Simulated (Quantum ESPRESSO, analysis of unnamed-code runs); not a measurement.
# Vibrations at N_C in SiC (P6_3mc) from displaced atoms (Quantum ESPRESSO), part 2 of 2

Aim: the highest vibrational modes at N_C in SiC (P6_3mc), charge 0, from forces under small displacements. Model: a cell of 108 host atoms with 1 C taken out and 1 N put in.

Quantum ESPRESSO 7.5; Quantum ESPRESSO plane-wave DFT, PBE, GBRV 1.5 PBE potentials; relaxation and finite-displacement force constants of a defect supercell.

So far: Set-up; Relaxation.

## Step 2: Relaxation (continued)

Level of this step: Quantum ESPRESSO plane-wave DFT, PBE, GBRV 1.5 PBE potentials; relaxation of all atoms of a defect supercell at fixed charge in a uniform background (Quantum ESPRESSO).

Step by step:

```csv
step,energy less that of the first step (eV)
0,0.0000
1,-0.7158
2,-0.8355
3,-0.8522
4,-0.8638
5,-0.8671
6,-0.8698
7,-0.8709
8,-0.8714
9,-0.8716
```

The atoms that moved most (Å):

```csv
atom,dx,dy,dz,length
Si51,0.008,0.004,0.059,0.060
C84,0.025,0.047,0.006,0.054
Si89,0.040,-0.023,0.008,0.046
C45,-0.004,0.025,-0.037,0.045
C93,-0.011,0.036,-0.021,0.043
C79,-0.033,0.019,-0.017,0.042
Si17,0.008,-0.039,-0.012,0.041
C7,0.026,0.018,0.024,0.040
```

First to last step the energy falls by 0.872 eV; the largest move, 0.06 Å, is that of Si51.

## Step 3: Displaced atoms

Forces at +u and −u give one row of force constants by a central difference; the threshold is tighter, since small differences of forces are read.

5 atoms, the light atom and those nearest to it (Si51, Si53, N59, Si89 and Si101) are moved by ±0.015 Å along x, y and z, one at a time: 30 runs. The first:

pw.in reads:

```
&CONTROL
  calculation = 'scf'
  prefix = 'pwscf'
  outdir = './tmp'
  pseudo_dir = './pseudo'
  tprnfor = .true.
  disk_io = 'low'
/
&SYSTEM
  ibrav = 0
  A = 9.28191575
  nat = 108
  ntyp = 3
  ecutwfc = 45
  ecutrho = 360
  nbnd = 225
  occupations = 'smearing'
  smearing = 'fd'
  degauss = 0.00073499
  nspin = 2
  starting_magnetization(1) = 0.125
  starting_magnetization(2) = 0.125
  starting_magnetization(3) = 0.1
  tot_magnetization = 1
  nosym = .true.
/
&ELECTRONS
  conv_thr = 2d-09
  electron_maxstep = 100
  mixing_beta = 0.3
  startingpot = 'file'
  startingwfc = 'file'
/
ATOMIC_SPECIES
Si    28.0850 si_pbe_v1.uspp.F.UPF
C     12.0110 c_pbe_v1.2.uspp.F.UPF
N     14.0070 n_pbe_v1.2.uspp.F.UPF
CELL_PARAMETERS alat
   1.0000000002    0.0000000000    0.0000000000
  -0.5000000001    0.8660254220    0.0000000000
   0.0000000000    0.0000000000    1.6355445172
ATOMIC_POSITIONS alat
Si    -0.0005640283    0.1922722577    1.3623941363
Si     0.1666348340    0.0959261790    0.5451492384
[... 48 atom lines left out ...]
Si     0.3347154305    0.3847598744    1.0955335373
[... 1 atom line left out ...]
Si     0.1636568197    0.2870132761    0.8170182996
[... 5 atom lines left out ...]
N      0.3331193839    0.3847911400    0.8869283659
[... 29 atom lines left out ...]
Si     0.5025787192    0.2870166577    0.8170760307
[... 3 atom lines left out ...]
C      0.4994677021    0.4807324266    1.1561216460
[... 7 atom lines left out ...]
Si     0.3331022608    0.5803278077    0.8170561390
[... 6 atom lines left out ...]
C      0.3328031753    0.7695126126    0.0677240348
K_POINTS gamma
```

Command:

```console
OMP_NUM_THREADS=1 mpirun -n 4 pw.x -in pw.in > pw.out
```

Log:

```text
[shortened: banners, details of potentials and solvers, and blank lines are left out]
[banner, memory and clock lines left out]
     gamma-point specific algorithms are used
     one sub-group per band group will be used
     bravais-lattice index     =            0
     lattice parameter (alat)  =      17.5403  a.u.
     unit-cell volume          =    7643.6797 (a.u.)^3
     number of atoms/cell      =          108
     number of atomic types    =            3
     number of electrons       =       433.00 (up: 217.00, down: 216.00)
     number of Kohn-Sham states=          225
     kinetic-energy cutoff     =      45.0000  Ry
     charge density cutoff     =     360.0000  Ry
     scf convergence threshold =      2.0E-09
     mixing beta               =       0.3000
     number of iterations used =            8  plain     mixing
     Exchange-correlation= SLA  PW   PBE  PBE
                           (   1   4   3   4   0   0   0)
     crystal axes: (cart. coord. in units of alat)
[...]
total energy              =   -1147.97548337 Ry
     estimated scf accuracy    <       0.00295803 Ry
     total magnetization       =     1.00 Bohr mag/cell
[...]
iteration # 10     ecut=    45.00 Ry     beta= 0.30
[...]
k = 0.0000 0.0000 0.0000 ( 19510 PWs)   bands (ev):
    -6.9058  -5.8227  -5.4038  -5.2436  -4.1599  -4.1575  -4.1149  -4.1146
[...]
k = 0.0000 0.0000 0.0000 ( 19510 PWs)   bands (ev):
    -6.8301  -5.8127  -5.3936  -5.2252  -4.1429  -4.1404  -4.1052  -4.1051
[...]
the spin up/dw Fermi energies are    11.8799    9.9667 ev
!    total energy              =   -1147.97601362 Ry
     estimated scf accuracy    <          7.9E-10 Ry
[...]
total magnetization       =     1.00 Bohr mag/cell
     absolute magnetization    =     1.22 Bohr mag/cell
     convergence has been achieved in  10 iterations
     Forces acting on atoms (cartesian axes, Ry/au):
     atom    1 type  1   force =     0.00005723   -0.00012395   -0.00011057
[...]
Total force =     0.017847     Total SCF correction =     0.000052
```

Force on N59 when it is itself moved (eV/Å):

```csv
move,Fx,Fy,Fz
−x,0.2070,0.0012,-0.0046
+x,-0.2094,0.0014,-0.0044
−y,-0.0013,0.2024,-0.0048
+y,-0.0011,-0.2154,-0.0042
−z,-0.0013,-0.0028,0.1966
+z,-0.0012,-0.0023,-0.2206
```

## Step 4: The modes

The force constants among the moved atoms are symmetrised, corrected on the diagonal by the sum over all atoms, weighted by the masses and diagonalised.

Frequencies (cm⁻¹): 325, 331, 332, 446, 453, 453, 465, 465, 492, 492, 495, 515, 575, 582, 582.

The highest, neighbours within 1.3 cm⁻¹ together:

```csv
mode (cm⁻¹),modes,mostly on,share
582,2,N59,0.54
575,1,N59,0.60
515,1,4 Si atoms,1.00
495,1,3 Si atoms,1.00
492,2,4 Si atoms,0.97
465,2,4 Si atoms,0.97
453,2,3 Si atoms,0.66
446,1,4 Si atoms,0.68
```

With one mass changed (modes that lie mostly on that atom and can be followed):

```csv
atom,new mass (u),mode (cm⁻¹),with the new mass (cm⁻¹),old over new
N59,15.000,582,572,1.017
N59,15.000,582,572,1.017
N59,15.000,574,564,1.020
```

## Step 5: Results

- atoms displaced: 5
- highest modes: 582 (2 modes), 575, 515, 495 cm⁻¹
- highest mode lies on: N59, share 0.54

In words: The highest mode lies at 582 cm⁻¹, with a share of 0.54 on N59. In the relaxed cell the nearest neighbours of N59 are Si101 at 1.93 Å, Si89 at 1.93 Å and Si53 at 1.93 Å. A mass of 15.00 u on N59 moves the 582 cm⁻¹ mode to 572 cm⁻¹, a ratio of 1.017 against 1.035 for the atom alone on a fixed wall. The host's spectrum isn't part of this session; modes inside it are discrete here only because the other atoms are held. Limits: harmonic modes at zero temperature, one cell at the zone centre, and PBE's own bond lengths, which move frequencies by a few per cent; hydrogen in a bridge or a short hydrogen bond is strongly anharmonic, and modes on the outer displaced atoms depend on the cut.

[Logs are printed without paths, hosts, clocks, repeated set-up lines and the standing remarks that a program may print on its own settings, such as how far it seeks lower states.]

[Hosts, paths, dates, database ids (printed as entryN), source tags and the programs' standing remarks are cut or masked in the printed files.]
